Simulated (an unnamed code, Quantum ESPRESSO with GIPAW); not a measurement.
# SrClF: from the crystal structure to its NMR spectrum

Aim: the magnetic shielding tensor of every site in SrClF and the field gradients at its nuclei.

Calculated with Quantum ESPRESSO with GIPAW 8.0dev (patched build); DFT, PBEsol, plane-wave PAW (pslibrary 1.0.0 recipes), scalar-relativistic, GIPAW; a patched development version of the program.

### Step 1. Starting point

It takes space group P4/nmm (No. 129, tetragonal). Conventional cell: a = 4.126 Å, b = 4.126 Å, c = 6.958 Å, α = 90.00°, β = 90.00°, γ = 90.00°. Nearest to Sr lie 4 F at 2.49 Å and 6 Cl at 3.07 to 3.89 Å. Nearest to Cl lie 6 Sr at 3.07 to 3.89 Å. Nearest to F lie 4 Sr at 2.49 Å. Farther neighbours and most contacts between anions are not listed.

Structure file:

```cif
data_structure
_symmetry_space_group_name_H-M 'P4/nmm:1'
_symmetry_Int_Tables_number 129
_cell_length_a 4.1259
_cell_length_b 4.1259
_cell_length_c 6.9579
_cell_angle_alpha 90.000
_cell_angle_beta 90.000
_cell_angle_gamma 90.000
_cell_volume 118.44
loop_
_atom_site_label
_atom_site_type_symbol
_atom_site_symmetry_multiplicity
_atom_site_Wyckoff_symbol
_atom_site_fract_x
_atom_site_fract_y
_atom_site_fract_z
_atom_site_occupancy
Sr1 Sr 2 c 0.00000 0.50000 0.79850 1
Cl1 Cl 2 c 0.00000 0.50000 0.35710 1
F1 F 2 a 0.50000 0.50000 0.00000 1
```

The cell is an entry of the Crystallography Open Database; it need not be the form that is stable at ambient conditions.

### Step 2. The SCF step

GIPAW is a response on top of the ground state, so the wavefunctions come first. Their errors pass straight into the induced current, hence the tight threshold. No empty states are asked for: the response is solved without them. The mesh has a spacing of 0.39 Å⁻¹ at most. The PAW files were made with ld1.x from the pslibrary 1.0.0 recipes, with GIPAW reconstruction switched on (the recipe of F slightly mended, as the packaged one fails to give a sound file).

scf.in reads:

```
&control
  calculation = 'scf'
  prefix = 'x'
  outdir = './tmp/'
  pseudo_dir = './'
/
&system
  ibrav = 0
  nat = 6
  ntyp = 3
  ecutwfc = 55
  ecutrho = 330
  nbnd = 24
/
&electrons
  conv_thr = 1.0d-10
  mixing_beta = 0.7
  electron_maxstep = 100
/
ATOMIC_SPECIES
  Sr 87.620 Sr.pbesol-spn-kjpaw_psl.1.0.0-gipaw.UPF
  Cl 35.450 Cl.pbesol-n-kjpaw_psl.1.0.0-gipaw.UPF
  F 18.998 F.pbesol-n-kjpaw_psl.1.0.0-gipaw.UPF
CELL_PARAMETERS angstrom
  4.12590000 0.00000000 0.00000000
  0.00000000 4.12590000 0.00000000
  0.00000000 0.00000000 6.95790000
ATOMIC_POSITIONS crystal
  Sr 0.00000000 0.50000000 0.79850000
  Sr 0.50000000 0.00000000 0.20150000
  Cl 0.00000000 0.50000000 0.35710000
  Cl 0.50000000 0.00000000 0.64290000
  F 0.50000000 0.50000000 0.00000000
  F 0.00000000 0.00000000 0.00000000
K_POINTS automatic
  4 4 3 0 0 0
```

On the command line:

```console
mpirun -np 2 pw.x -nk 2 -in scf.in > scf.out
```

Log:

```text
using ibrav=0 with symmetry is DISCOURAGED, use correct ibrav instead

     bravais-lattice index     =            0
     lattice parameter (alat)  =       7.7968  a.u.
     unit-cell volume          =     799.3044 (a.u.)^3
     number of atoms/cell      =            6
     number of atomic types    =            3
     number of electrons       =        48.00
     number of Kohn-Sham states=           24
     kinetic-energy cutoff     =      55.0000  Ry
     charge density cutoff     =     330.0000  Ry
     scf convergence threshold =      1.0E-10
     mixing beta               =       0.7000
     number of iterations used =            8  plain     mixing
     Exchange-correlation= SLA-PW-PSX-PSC
                           (   1   4  10   8   0   0   0)
[...]
Sr               10.00    87.62000     Sr( 1.00)
     Cl                7.00    35.45000     Cl( 1.00)
     F                 7.00    18.99800     F ( 1.00)

     16 Sym. Ops., with inversion, found ( 8 have fractional translation)
[...]
number of k points=    12
[...]
Dense  grid:    80937 G-vectors     FFT dimensions: (  48,  48,  80)

     Smooth grid:    43971 G-vectors     FFT dimensions: (  40,  40,  64)

     Check: negative core charge=   -0.000002

     Initial potential from superposition of free atoms

     starting charge      47.9859, renormalised to      48.0000
     Starting wfcs are   32 randomized atomic wfcs

     Self-consistent Calculation

     iteration #  1     ecut=    55.00 Ry     beta= 0.70
     Davidson diagonalization with overlap
     ethr =  1.00E-02,  avg # of iterations =  2.0

     total energy              =    -786.94768848 Ry
     estimated scf accuracy    <       0.49091733 Ry

     iteration #  2     ecut=    55.00 Ry     beta= 0.70
     Davidson diagonalization with overlap
     ethr =  1.02E-03,  avg # of iterations =  4.3

     total energy              =    -787.08467930 Ry
     estimated scf accuracy    <       0.74304258 Ry

     iteration #  3     ecut=    55.00 Ry     beta= 0.70
     Davidson diagonalization with overlap
     ethr =  1.02E-03,  avg # of iterations =  2.9

     total energy              =    -787.22956802 Ry
     estimated scf accuracy    <       0.00743091 Ry

[...]
total energy              =    -787.23417771 Ry
[...]
iteration # 12     ecut=    55.00 Ry     beta= 0.70
     Davidson diagonalization with overlap
     ethr =  5.91E-12,  avg # of iterations =  2.0

     total energy              =    -787.23417771 Ry
     estimated scf accuracy    <          2.9E-10 Ry

     iteration # 13     ecut=    55.00 Ry     beta= 0.70
     Davidson diagonalization with overlap
     ethr =  5.98E-13,  avg # of iterations =  3.0

     End of self-consistent calculation
     [one-electron energies left out]

!    total energy              =    -787.23417771 Ry
     total all-electron energy =    -14953.335848 Ry
     estimated scf accuracy    <          3.4E-12 Ry

     The total energy is the sum of the following terms:
     one-electron contribution =     -90.79342020 Ry
     hartree contribution      =      71.79000328 Ry
     xc contribution           =     -77.13925159 Ry
     ewald contribution        =    -205.56645033 Ry
     one-center paw contrib.   =    -485.52505887 Ry

     convergence has been achieved in  13 iterations
[...]
JOB DONE.
```

It converged in 13 cycles to an estimated accuracy of 3e-12 Ry, on 12 irreducible k-points.

### Step 3. Shieldings

A uniform field breaks periodicity, so gipaw.x applies it as a wave of small q and takes the limit. It solves for the first-order states, builds the induced current and gets the field at each nucleus by Biot–Savart; the PAW spheres add what the smooth waves miss near the nuclei. pawproj makes the reconstruction use the PAW data sets' own projectors.

nmr.in reads:

```
&inputgipaw
  job = 'nmr'
  prefix = 'x'
  tmp_dir = './tmp/'
  restart_mode = 'from_scratch'
  verbosity = 'low'
  q_gipaw = 0.01
  spline_ps = .true.
  conv_threshold = 1.0d-14
  use_nmr_macroscopic_shape = .false.
  pawproj(1) = .true.
  pawproj(2) = .true.
  pawproj(3) = .true.
/
```

On the command line:

```console
mpirun -np 2 gipaw.x -in nmr.in > nmr.out
```

Log:

```text
[banner, memory and clock lines left out]
[a note of our patched build left out]

     Parallelizing q-star over 1 images

     IMPORTANT: XC functional enforced from input :
     Exchange-correlation= PBESOL
                           (   1   4  10   8   0   0   0)
     Any further DFT definition will be discarded
     Please, verify this is what you really want

     Check: negative core charge=   -0.000002
[...]
projs nearly linearly dependent: l=0  n1,n2= 1, 2  s=  0.99265140
[...]
alpha_pv=     63.5865 eV

     spline_ps is .false., expect some extrapolation errors

     q-space interpolation up to    66.00 Rydberg

     GIPAW job: nmr
     NMR macroscopic correction: no
[...]
Computing the magnetic susceptibility     isolve=0    ethr=  0.1000E-13
     Starting from scratch
     k-point #    1 of    12      pool #  1
[...]
End of magnetic susceptibility calculation

     f-sum rule (1st term):
           -49.6703          0.0000          0.0000
             0.0000        -49.6703          0.0000
             0.0000          0.0000        -49.6625

     f-sum rule (2nd term):
            -1.1872          0.0000          0.0000
             0.0000         -1.1872          0.0000
             0.0000          0.0000         -1.1885

     f-sum rule (should be   -50.8453):
           -50.8575          0.0000          0.0000
             0.0000        -50.8575          0.0000
             0.0000          0.0000        -50.8509

[... susceptibilities left out ...]
     Contributions to the NMR chemical shifts: -------------------------------

     Macroscopic shape contribution in ppm:                    0.00
             0.0000          0.0000          0.0000
             0.0000          0.0000          0.0000
             0.0000          0.0000          0.0000

     Core contribution in ppm:

     Atom  1  Sr  pos: (  0.000000  0.500000  1.346587)  core sigma:        3439.71
     Atom  2  Sr  pos: (  0.500000  0.000000  0.339809)  core sigma:        3439.71
     Atom  3  Cl  pos: (  0.000000  0.500000  0.602212)  core sigma:        1049.87
     Atom  4  Cl  pos: (  0.500000  0.000000  1.084184)  core sigma:        1049.87
     Atom  5  F   pos: (  0.500000  0.500000  0.000000)  core sigma:         305.83
     Atom  6  F   pos: (  0.000000  0.000000  0.000000)  core sigma:         305.83

     Bare contribution in ppm:

     Atom  1  Sr  pos: (  0.000000  0.500000  1.346587)  bare sigma:         105.39
[...]
Atom  2  Sr  pos: (  0.500000  0.000000  0.339809)  bare sigma:         105.39
[...]
Atom  3  Cl  pos: (  0.000000  0.500000  0.602212)  bare sigma:          66.37
[...]
Atom  4  Cl  pos: (  0.500000  0.000000  1.084184)  bare sigma:          66.37
[...]
Atom  5  F   pos: (  0.500000  0.500000  0.000000)  bare sigma:          66.23
[...]
Atom  6  F   pos: (  0.000000  0.000000  0.000000)  bare sigma:          66.23
[...]
Diamagnetic contribution in ppm:

     Atom  1  Sr  pos: (  0.000000  0.500000  1.346587)  dia sigma:         -26.17
[...]
Atom  2  Sr  pos: (  0.500000  0.000000  0.339809)  dia sigma:         -26.17
[...]
Atom  3  Cl  pos: (  0.000000  0.500000  0.602212)  dia sigma:          -7.95
[...]
Atom  4  Cl  pos: (  0.500000  0.000000  1.084184)  dia sigma:          -7.95
[...]
Atom  5  F   pos: (  0.500000  0.500000  0.000000)  dia sigma:          43.09
[...]
Atom  6  F   pos: (  0.000000  0.000000  0.000000)  dia sigma:          43.09
[...]
Paramagnetic contribution in ppm:

     Atom  1  Sr  pos: (  0.000000  0.500000  1.346587)  para sigma:       -1389.54
[...]
Atom  2  Sr  pos: (  0.500000  0.000000  0.339809)  para sigma:       -1389.54
[...]
Atom  3  Cl  pos: (  0.000000  0.500000  0.602212)  para sigma:        -485.77
[...]
Atom  4  Cl  pos: (  0.500000  0.000000  1.084184)  para sigma:        -485.77
[...]
Atom  5  F   pos: (  0.500000  0.500000  0.000000)  para sigma:          69.68
[...]
Atom  6  F   pos: (  0.000000  0.000000  0.000000)  para sigma:          69.68
[...]
Paramagnetic US occ-occ contribution in ppm:

     Atom  1  Sr  pos: (  0.000000  0.500000  1.346587)  para_oo sigma:          -4.05
[...]
Atom  2  Sr  pos: (  0.500000  0.000000  0.339809)  para_oo sigma:          -4.05
[...]
Atom  3  Cl  pos: (  0.000000  0.500000  0.602212)  para_oo sigma:          -0.16
[...]
Atom  4  Cl  pos: (  0.500000  0.000000  1.084184)  para_oo sigma:          -0.16
[...]
Atom  5  F   pos: (  0.500000  0.500000  0.000000)  para_oo sigma:           0.20
[...]
Atom  6  F   pos: (  0.000000  0.000000  0.000000)  para_oo sigma:           0.20
[...]
Paramagnetic US L_R Q_R contribution in ppm:

     Atom  1  Sr  pos: (  0.000000  0.500000  1.346587)  para_lq sigma:         804.07
[...]
Atom  2  Sr  pos: (  0.500000  0.000000  0.339809)  para_lq sigma:         804.07
[...]
Atom  3  Cl  pos: (  0.000000  0.500000  0.602212)  para_lq sigma:         157.12
[...]
Atom  4  Cl  pos: (  0.500000  0.000000  1.084184)  para_lq sigma:         157.12
[...]
Atom  5  F   pos: (  0.500000  0.500000  0.000000)  para_lq sigma:        -308.83
[...]
Atom  6  F   pos: (  0.000000  0.000000  0.000000)  para_lq sigma:        -308.83
[...]
Total NMR chemical shifts in ppm: ---------------------------------------
     (adopting the Simpson convention for anisotropy and asymmetry)-----------

     Atom  1  Sr  pos: (  0.000000  0.500000  1.346587)  Total sigma:        2929.40
          2937.5190          0.0000          0.0000
            -0.0000       2937.5190          0.0000
            -0.0000          0.0000       2913.1702

     Sr      1    anisotropy:    -24.35    eta:    0.0000
[...]
Atom  2  Sr  pos: (  0.500000  0.000000  0.339809)  Total sigma:        2929.40
[... its tensor is left out ...]
     Atom  3  Cl  pos: (  0.000000  0.500000  0.602212)  Total sigma:         779.48
           795.0356          0.0000          0.0000
             0.0000        795.0356          0.0000
             0.0000          0.0000        748.3818

     Cl      3    anisotropy:    -46.65    eta:    0.0000
[...]
Atom  4  Cl  pos: (  0.500000  0.000000  1.084184)  Total sigma:         779.48
[... its tensor is left out ...]
     Atom  5  F   pos: (  0.500000  0.500000  0.000000)  Total sigma:         176.20
           163.5762         -0.0000          0.0000
             0.0000        163.5762          0.0000
            -0.0000          0.0000        201.4397

     F       5    anisotropy:     37.86    eta:    0.0000
[...]
Atom  6  F   pos: (  0.000000  0.000000  0.000000)  Total sigma:         176.20
[... its tensor is left out ...]
```

The f-sum rule is met to 0.012 of 50.8 (0.02 %). Converged shieldings require that this miss be small, but a small miss does not prove them.

From the symmetric part of each tensor, with principal values σ11 ≤ σ22 ≤ σ33: σ_iso is their mean, the span is σ33 − σ11 and the skew 3(σ_iso − σ22)/span. (gipaw.x prints an anisotropy in another convention.)

```
site  atom no.  atoms in cell  σ_iso (ppm)  span (ppm)   skew
  Sr         1              2         2929          24  -1.00
  Cl         3              2        779.5        46.7  -1.00
   F         5              2        176.2        37.9   1.00
```

The macroscopic shape term is switched off. For a spherical sample the valence susceptibility of this run would add about 10 ppm to every site, a rough estimate, since the susceptibility converges slowly and lacks part of the PAW terms. Differences within the crystal don't depend on it, but shieldings of different compounds can't be compared to better than a few ppm without it.

An axis of order three or more runs through Sr, Cl and F, so two principal values coincide and the skew is ±1. In this run the largest span is that of Cl (site symmetry 4mm), with principal values 748.4, 795.0 and 795.0 ppm.

### Step 4. Quadrupolar couplings

35Cl and 87Sr have a quadrupole moment, which couples to the field gradient and broadens the lines. The gradient is a property of the ground-state density and needs no response; it is taken from a second code that counts the whole PAW charge. C_Q = eQV_zz/h, with Q = -0.08112 barn for 35Cl, 0.305 barn for 87Sr.

This step: DFT, PBEsol, plane-wave PAW, default files (PAW set soft_2), scalar-relativistic, field gradients (unnamed code), on the same atoms.

The gradients were asked for in a first single point on this cell, whose log ends:

```text
[... set-up, SCF cycles and energies left out ...]
--- PAW observables at the nuclei: V_zz in 10²¹ V/m², potentials from the cell's mean, atoms counted from 1 ---
  atom   1  Sr V_zz =    +0.298582   η = 0.0000   by run symmetry: allowed   C_q = +2.2020 MHz
  atom   2  Sr V_zz =    +0.298582   η = 0.0000   by run symmetry: allowed   C_q = +2.2020 MHz
  atom   3  Cl V_zz =    -1.466122   η = 0.0000   by run symmetry: allowed   C_q = +2.8758 MHz
  atom   4  Cl V_zz =    -1.466122   η = 0.0000   by run symmetry: allowed   C_q = +2.8758 MHz
  atom   5  F  V_zz =    +0.394049   η = 0.0000   by run symmetry: allowed
  atom   6  F  V_zz =    +0.394049   η = 0.0000   by run symmetry: allowed
--- Band table (eV; the first three rows and the last of 12) ---
  k-point 0: bands = ["-27.3078", "-27.2626", "-16.3451", "-15.9637", "-9.4198", "-9.3837", "-9.3837", "-9.2823", "-9.2564", "-9.2564", "-7.9303", "-7.7880", "1.5562", "1.6682", "1.6682", "1.9583", "2.7218", "2.7218", "3.1029", "3.5135", "3.5135", "4.4466", "4.4758", "4.4758", "10.2183", "10.4403", "11.7644", "12.1312", "12.3038", "12.7109"]
  k-point 1: bands = ["-27.3066", "-27.2637", "-16.3453", "-15.9637", "-9.5412", "-9.3784", "-9.3784", "-9.2619", "-9.2619", "-9.1446", "-7.9491", "-7.7739", "1.4860", "1.6687", "1.6687", "1.9548", "2.6639", "2.6639", "3.3363", "3.6214", "3.6214", "4.0525", "4.4357", "4.4357", "10.5966", "11.1301", "11.5158", "12.3860", "12.4504", "12.7135"]
  k-point 2: bands = ["-27.2939", "-27.2619", "-16.3195", "-16.0526", "-9.5924", "-9.4723", "-9.3518", "-9.2937", "-9.2614", "-9.1344", "-7.8449", "-7.6767", "1.5612", "1.7841", "1.7867", "1.9507", "2.5087", "2.5595", "3.2531", "3.3700", "3.5686", "4.0144", "4.2466", "4.3700", "11.2388", "11.5888", "11.9240", "11.9592", "12.2485", "12.7322"]
  k-point 11: bands = ["-27.2566", "-27.2566", "-16.2691", "-16.2691", "-9.4418", "-9.4418", "-9.4311", "-9.4311", "-9.1333", "-9.1333", "-7.8586", "-7.8586", "1.3363", "1.3363", "2.2514", "2.2514", "2.7320", "2.7320", "2.8035", "2.8035", "3.8643", "3.8643", "4.0677", "4.0677", "12.6069", "12.6069", "12.8500", "12.8500", "13.8748", "13.8748"]

[the lines on potentials at the nuclei are left out]
```

It took 2.2 s on 2 threads of Arm Neoverse V2, shared host; peak memory 0.42 GiB.

(Continued in part 2 of 2.)

[Banner, clock, file and message-heading lines were taken out of the pw.x and gipaw.x logs.]

[Logs are printed without paths, hosts, clocks, repeated set-up lines and the standing remarks that a program may print on its own settings, such as how far it seeks lower states.]

[Hosts, paths, dates, database ids (printed as entryN), source tags and the programs' standing remarks are cut or masked in the printed files.]

[Where no reference line passes its bar on scatter, no shift is given, so a measured shift of this compound may stand uncompared.]
